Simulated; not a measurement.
# B_i (4-fold void) in BP (F-43m): charge-transition levels and formation energies

Aim: at which Fermi levels does B_i (4-fold void) in BP (F-43m) change its charge? The model is a cell of 54 host atoms with 1 B put in.

Main program and level: unnamed code; place-levels on HSE06 runs: charge-transition levels and formation energies with image-charge correction and potential alignment at the atomic sites; PAW set soft_1.

In doubt: a hybrid run on one k-point (in some of the runs), which bears on gaps, levels and energies.

### Step 1. The starting structure

The cell holds 55 atoms: 28 B and 27 P. Its edges and angles: a = 9.623 Å, b = 9.623 Å, c = 9.623 Å, α = 60.0°, β = 60.0°, γ = 60.0°. It derives from BP (space group F-43m). Nearest the centre at fractional (0.750, 0.083, 0.750): B55 at 0.00 Å, B41 at 1.96 Å, B5 at 1.96 Å, B37 at 1.96 Å, B47 at 1.96 Å, P52 at 2.27 Å, P36 at 2.27 Å, P54 at 2.27 Å.

As a file:

```xyz
55
Lattice="0.0000 6.8046 6.8046 6.8046 0.0000 6.8046 6.8046 6.8046 0.0000" Properties=species:S:1:pos:R:3 pbc="T T T"
B     0.0000    0.0000    0.0000
P     3.4023    3.4023    3.4023
B     2.2682    2.2682    0.0000
P     5.6705    5.6705    3.4023
B     4.5364    4.5364    0.0000
P     7.9386    7.9386    3.4023
B     2.2682    0.0000    2.2682
P     5.6705    3.4023    5.6705
B     4.5364    2.2682    2.2682
P     7.9386    5.6705    5.6705
B     6.8046    4.5364    2.2682
P    10.2068    7.9386    5.6705
B     4.5364    0.0000    4.5364
P     7.9386    3.4023    7.9386
B     6.8046    2.2682    4.5364
P    10.2068    5.6705    7.9386
B     9.0727    4.5364    4.5364
P    12.4750    7.9386    7.9386
B     0.0000    2.2682    2.2682
P     3.4023    5.6705    5.6705
B     2.2682    4.5364    2.2682
P     5.6705    7.9386    5.6705
B     4.5364    6.8046    2.2682
P     7.9386   10.2068    5.6705
B     2.2682    2.2682    4.5364
P     5.6705    5.6705    7.9386
B     4.5364    4.5364    4.5364
P     7.9386    7.9386    7.9386
B     6.8046    6.8046    4.5364
P    10.2068   10.2068    7.9386
B     4.5364    2.2682    6.8046
P     7.9386    5.6705   10.2068
B     6.8046    4.5364    6.8046
P    10.2068    7.9386   10.2068
B     9.0727    6.8046    6.8046
P    12.4750   10.2068   10.2068
B     0.0000    4.5364    4.5364
P     3.4023    7.9386    7.9386
B     2.2682    6.8046    4.5364
P     5.6705   10.2068    7.9386
B     4.5364    9.0727    4.5364
P     7.9386   12.4750    7.9386
B     2.2682    4.5364    6.8046
P     5.6705    7.9386   10.2068
B     4.5364    6.8046    6.8046
P     7.9386   10.2068   10.2068
B     6.8046    9.0727    6.8046
P    10.2068   12.4750   10.2068
B     4.5364    4.5364    9.0727
P     7.9386    7.9386   12.4750
B     6.8046    6.8046    9.0727
P    10.2068   10.2068   12.4750
B     9.0727    9.0727    9.0727
P    12.4750   12.4750   12.4750
B     5.6705   10.2068    5.6705
```

Known beforehand: the electronic dielectric constant, 9.31, and the static one, 9.42, computed on the host (DFPT, PBEsol, on the r2SCAN cell), and a cell off the functional's own equilibrium shifts the ionic part.

The cell's shortest repeat is 9.6 Å.

### Step 2. What was run first

Levels follow from differences of total energies between charge states, each relaxed by itself.

Random displacements of about 0.05 Å break the site symmetry at the start, so that the relaxation can reach a distorted minimum if there is one. Forces are taken on a 2×2×2 shifted mesh. The cell holds 1 electron fewer than the neutral one, with a uniform background that keeps it neutral on the whole.

One of the inputs; charge, spin and start change from state to state.

The input, qp1.relax/input.yaml:

```yaml
crystal:
  lattice:
    - [0.0, 2.26818541, 2.26818541]
    - [2.26818541, 0.0, 2.26818541]
    - [2.26818541, 2.26818541, 0.0]
  atoms:
    - { symbol: B, position: [0.0, 0.0, 0.0] }
    - { symbol: P, position: [0.75, 0.75, 0.75] }
  supercell: [3, 3, 3]
  defects: [{ interstitial: { symbol: B, position: [0.75, 0.083333, 0.75] } }]
total_charge: 1
basis:
  ecutwfc: 500
  xc_grid: 2
hamiltonian:
  xc: r2scan
  pseudopotentials: { kind: paw, paw: { folder: soft_1 } }
kpoints:
  mp_grid: { grid: [2, 2, 2], shift: [0.5, 0.5, 0.5] }
scf:
  occupations: { method: fixed }
  max_iter: 100
output:
  forces: true
  charged_corrections:
    epsilon: 9.31
    static_epsilon: 9.42
    defect_position: [0.75, 0.083333, 0.75]
relax:
  f_tol: 0.02
  max_steps: 60
  random_displacement: { amplitude: 0.05, seed: 4973 }
checkpoint:
  write: "../qp1.relax.run"
  compress: false
  write_wavefunctions: true
  write_every: 100000
```

Run with:

```console
dft run input.yaml --threads 8 --pin off --max-ram 18841MiB --backend cpu --events-out ev --progress --plain --runs-dir out
```

Exact exchange opens the gap and lessens the self-interaction that spreads bound carriers; this run is a single point that starts from the saved hybrid relaxation.

The run of this state that the levels use, under HSE06:

The input, qp1.hyb/input.yaml:

```yaml
crystal:
  checkpoint: "../qp1.hrelax.run"
  host: checkpoint
total_charge: 1
basis:
  ecutwfc: 420
  xc_grid: 2
hamiltonian:
  xc: hse06
  pseudopotentials: { kind: paw, paw: { folder: soft_1 } }
kpoints:
  mp_grid: { grid: [2, 2, 2], shift: [0.5, 0.5, 0.5] }
scf:
  occupations: { method: fixed }
  max_iter: 100
output:
  forces: true
  charged_corrections:
    epsilon: 9.31
    static_epsilon: 9.42
    defect_position: [0.75, 0.083333, 0.75]
  eigenvalues: true
  eigenstates: { localisation: true }
  populations: true
checkpoint:
  read: "../qp1.hrelax.run"
  write: "../qp1.hyb.run"
  compress: false
  write_wavefunctions: false
  write_every: 100000
```

Relaxations under r2SCAN at a 2×2×2 shifted mesh; times on 8 threads of Arm Neoverse V2, shared host:

```
charge  moment (μB)  occupations    outcome  steps  largest displacement against the far atoms (Å)     time
     0            1        fixed  converged     11                                            0.94  5.4 min
    +1            0        fixed  converged      6                                            0.07     69 s
    +2            1        fixed  converged      8                                            0.83  4.1 min
    +3            0        fixed  converged      8                                            0.07     86 s
```

Relaxations under HSE06 at one point at (¼, ¼, ¼); times on 8 threads of Arm Neoverse V2, shared host:

```
charge  moment (μB)  occupations    outcome  steps  largest displacement against the far atoms (Å)     time
     0            1        fixed  converged      5                                            0.96  5.3 min
    +1            0        fixed  converged      6                                            0.07  2.6 min
    +2            1        fixed  converged      6                                            0.78  5.3 min
    +3            0        fixed  converged     16                                            0.67  7.3 min
```

Single points under HSE06 at a 2×2×2 shifted mesh; times on 8 threads of Arm Neoverse V2, shared host:

```
charge  moment (μB)  occupations    outcome     time
     0            1        fixed  converged  3.5 min
    +1            0        fixed  converged  3.3 min
    +2            1        fixed  converged  6.5 min
    +3            0        fixed  converged  3.1 min
```

Distances (Å) from B55 to the nearest atoms after relaxation with HSE06:

```
charge  moment (μB)      1.      2.      3.      4.      5.      6.
     0            1  B 1.84  B 1.84  B 1.84  P 1.92  P 1.92  P 1.92
    +1            0  B 1.88  B 1.88  B 1.88  B 1.97  P 2.31  P 2.31
    +2            1  B 1.81  B 1.81  B 1.87  P 1.99  P 2.03  P 2.03
    +3            0  B 1.58  B 1.71  P 1.94  P 2.17  P 2.17  B 2.41
```

### Step 3. Levels against the band edges, HSE06

A charged cell interacts with its images and the background, and its potential has another zero than the host's. place-levels removes the first by a point-charge model, screened by the static dielectric constant since the ions have relaxed around the charge, and the second by comparing potentials at atoms far from the defect.

The host is a run of the defect-free crystal in the same cutoffs, grids and k-points, so that basis and sampling errors cancel in part in the differences. The host is run in a cell of 2 atoms on a matching mesh. Its band edges are searched through the zone by a band path, so the gap is smaller than, or equal to, that on the mesh. Chemical potentials are energies per atom of B (alpha-rhombohedral (B12)), run with the same functional and cutoff.

The input, levels.hyb.yaml:

```yaml
host:
  run: host.hyb.run
states: [q0_M1.hyb.run, qp1.hyb.run, qp2_M1.hyb.run, qp3.hyb.run]
geometry_from:
  q0_M1.hyb.run: q0_M1.hrelax.run
  qp1.hyb.run: qp1.hrelax.run
  qp2_M1.hyb.run: qp2_M1.hrelax.run
  qp3.hyb.run: qp3.hrelax.run
  host.hyb.run: host.hrelax.run
chemical_potentials:
  B:
    energy: -156.024767
    dataset: <sha256 of the dataset>
```

Run with:

```console
dft place-levels levels.hyb.yaml -- --threads 8 --pin off --max-ram 18841MiB
```

Numbers of over 12 decimals in the logs are rounded to 6 here.

Output:

```text
[... repeated set-up lines and file paths are left out, and long positions are rounded to six places ...]
(+3/+2) 0.197 eV beneath the valence edge (-1.389 eV without the band-filling correction), in the valence band
(+2/+1) 0.098 eV above the valence edge, 1.768 eV under the conduction edge
(+1/0) 0.843 eV above the valence edge, 1.023 eV under the conduction edge
formation energy of charge +3: +6.309 eV with the Fermi level at the valence edge
formation energy of charge +2: +6.112 eV with the Fermi level at the valence edge
formation energy of charge +1: +6.210 eV with the Fermi level at the valence edge
formation energy of charge 0: +7.053 eV with the Fermi level at the valence edge
  edges by hse06, gap 1.866 eV; the host is sampled to repeats of 19.25 Å
  the defect's cells are sampled to repeats of 19.25 Å, like sampling
  charge +3: -24829.9507 eV with its correction of +3.020 eV, at epsilon 9.42, aligned at sites: +0.0586 eV, mean over 24 atomic sites at or beyond 4.81 Å from the defect at [0.7500, 0.0833, 0.7500], with +0.000017 for the charge's moments and without [...]
  charge +2: -24822.4033 eV with its correction of +1.621 eV, at epsilon 9.42, aligned at sites: +0.1079 eV, mean over 24 atomic sites at or beyond 4.81 Å from the defect at [0.7500, 0.0833, 0.7500], with -0.000000 for the charge's moments and without [...]
  charge +1: -24813.3688 eV with its correction of +0.404 eV, at epsilon 9.42, aligned at sites: +0.1465 eV, mean over 24 atomic sites at or beyond 4.81 Å from the defect at [0.7500, 0.0833, 0.7500], with +0.000000 for the charge's moments and without [...]
  charge 0: +0.000 eV for its dipole among its images, +0.000 omitted
  of the host: (host) hybrid's levels can ripple along a path where its exchange mesh is coarse, and an extremum then takes the crest, of which none of its warnings tells: converge the edges in the exchange mesh (kpoints.mp_grid)
  of states[3] (qp3.hyb.run): how wide its charge is, is not read beside other atoms or cores, and a band state would take no correction. [...]
  of states[2] (qp2_M1.hyb.run): how wide its charge is, is not read beside other atoms or cores, and a band state would take no correction. [...]
  of states[1] (qp1.hyb.run): how wide its charge is, is not read beside other atoms or cores, and a band state would take no correction. [...]
  of states[0] (q0_M1.hyb.run): its alignment with the host at atomic sites is doubtful: the mean over the far sites moves by -0.0796 eV from their farther parts to their nearer, more than 0.05 eV. [...]
```

Run time: 0.2 s. Hardware: 8 threads of Arm Neoverse V2, shared host.

Levels between the charges placed, in eV above the valence top:

```
       gap (eV)  (+3/+2)  (+2/+1)  (+1/0)
HSE06      1.87    -0.20     0.10    0.84
```

Corrections by state:

```
charge  moment (μB)  image terms and alignment (eV)  band filling (eV)  ε used  over the lowest of its charge, as the program ranks them, band filling apart (eV)
    +3          0.0                           3.020             -1.192    9.42                                                                              0.000
    +2          1.0                           1.621                  -    9.42                                                                              0.000
    +1          0.0                           0.404                  -    9.42                                                                              0.000
     0          1.0                           0.000                  -       -                                                                              0.000
```

From the program's caveats on the states, each cut to its opening words:

- charge +3, +2 (1 μB), +1: how wide its charge is, is not read beside other atoms or cores, and a band state would take no correction
- charge +3: a band-filling correction moves a carrier to the host's band edge, which changes its energy by -1.192 eV
- charge +3: its alignment with the host at atomic sites is doubtful: the mean over the far sites moves by -0.1356 eV from their farther parts to their nearer, more than [...]
- charge +3: the host's ions (past the first shell or, of a walk that freed a part, those that it held) aren't shown at rest: they stand up to 0.121 Å off their sites, 4.80 [...]
- charge +3: the far atoms show a dipole or second moment of the defect's charge, for which the correction takes or leaves out 0.527 eV: further moments aren't read, and [...]
- charge +2 (1 μB): its alignment with the host at atomic sites is doubtful: the mean over the far sites moves by -0.0799 eV from their farther parts to their nearer, more than [...]
- charge +2 (1 μB): the far atoms show a dipole or second moment of the defect's charge, for which the correction takes or leaves out 0.376 eV: further moments aren't read, and [...]
- charge +2 (1 μB), 0 (1 μB): flagged: stability check not made
- charge +1: the host's ions (past the first shell or, of a walk that freed a part, those that it held) aren't shown at rest: they stand up to 0.033 Å off their sites, [...]
- charge +1: its sublattices stand up to 0.0019 Å off the host's, which by the two runs' forces adds about -0.02 eV to its energy against the host's, and moves the band [...]
- charge 0 (1 μB): its alignment with the host at atomic sites is doubtful: the mean over the far sites moves by -0.0796 eV from their farther parts to their nearer, more than [...]

Chemical potentials of the elements' reference phases, run alike. Formation energies (elemental references), with the Fermi level at the valence top and at the conduction bottom (gap 1.87 eV):

```
charge  at valence top (eV)  at conduction bottom (eV)  correction included (eV)
    +3                 6.31                      11.91                      1.83
    +2                 6.11                       9.84                      1.62
    +1                 6.21                       8.08                      0.40
     0                 7.05                       7.05                      0.00
```

```
Fermi level (eV)  lowest formation energy (eV)
            0.00                          6.11
            0.17                          6.38
            0.34                          6.55
            0.51                          6.72
            0.68                          6.89
            0.85                          7.05
            1.02                          7.05
            1.19                          7.05
            1.36                          7.05
            1.53                          7.05
            1.70                          7.05
            1.87                          7.05
```

The lowest state changes at 0.10 eV (+2/+1) and 0.84 eV (+1/0) above the valence top.

### Step 4. Results

```yaml
gap_of_the_host: 1.87 eV (HSE06)
level_plus_3_plus_2: 0.20 eV below the valence top (-1.39 eV above the valence top without the band-filling term)
level_plus_2_plus_1: 0.10 eV above the valence top
level_plus_1_over_0: 0.84 eV above the valence top
lowest_of_the_charges_placed_just_above_the_valence_top_0p02_ev: +2
lowest_of_the_charges_placed_just_below_the_conduction_bottom_0p02_ev: 0
lowest_formation_energy_at_mid_gap_of_the_charges_run_elemental_references: 7.05 eV
```

Of the charges placed (0, +1, +2 and +3), the lowest changes at 0.10 eV (+2/+1) and 0.84 eV (+1/0) above the valence top, in a gap of 1.87 eV. (+2/+1) lies nearer to a band edge than the share of the finite-size correction in it (1.22 eV), and that correction holds for a localised charge alone. (+2/+1) lies 0.10 eV from a band edge, less than the doubt on such levels. Charges below 0 were not placed, so these runs say nothing of levels that involve them. States placed: +3 at 0 μB; +2 at 1 μB; +1 at 0 μB; 0 at 1 μB. Other spin states or structures, where not listed, weren't placed. The program finds carriers beyond a band edge of the host and adds a band-filling term at charge +3 (-1.19 eV); steps to such a charge show no bound level, and a defect level inside a band would be read the same way. Corrections reach 3.0 eV, so the cell is small for these charges and their levels are rough. At charge 0 the atom put in ends up to 0.9 Å from its starting place, so the name tells the start alone and the levels can join different sites. The program doubts the alignment of potentials for at least one state, a sign that the cell is small. What this leaves open: force components of up to 0.80 eV/Å remain in a run at the final settings.

[Logs are printed without paths, hosts, clocks, repeated set-up lines and the standing remarks that a program may print on its own settings, such as how far it seeks lower states.]

[Hosts, paths, dates, database ids (printed as entryN), source tags and the programs' standing remarks are cut or masked in the printed files.]

[Where a table of states has a column of steps, it counts the stored structures, which are thinned; the runs took as many ionic steps or more.]

[A defect's name tells the site on which it was built; relaxed atoms can leave that site.]

[For some hosts the program warned that the k-mesh of the response run may be too coarse for force constants and the static dielectric constant; such warnings are not shown here.]
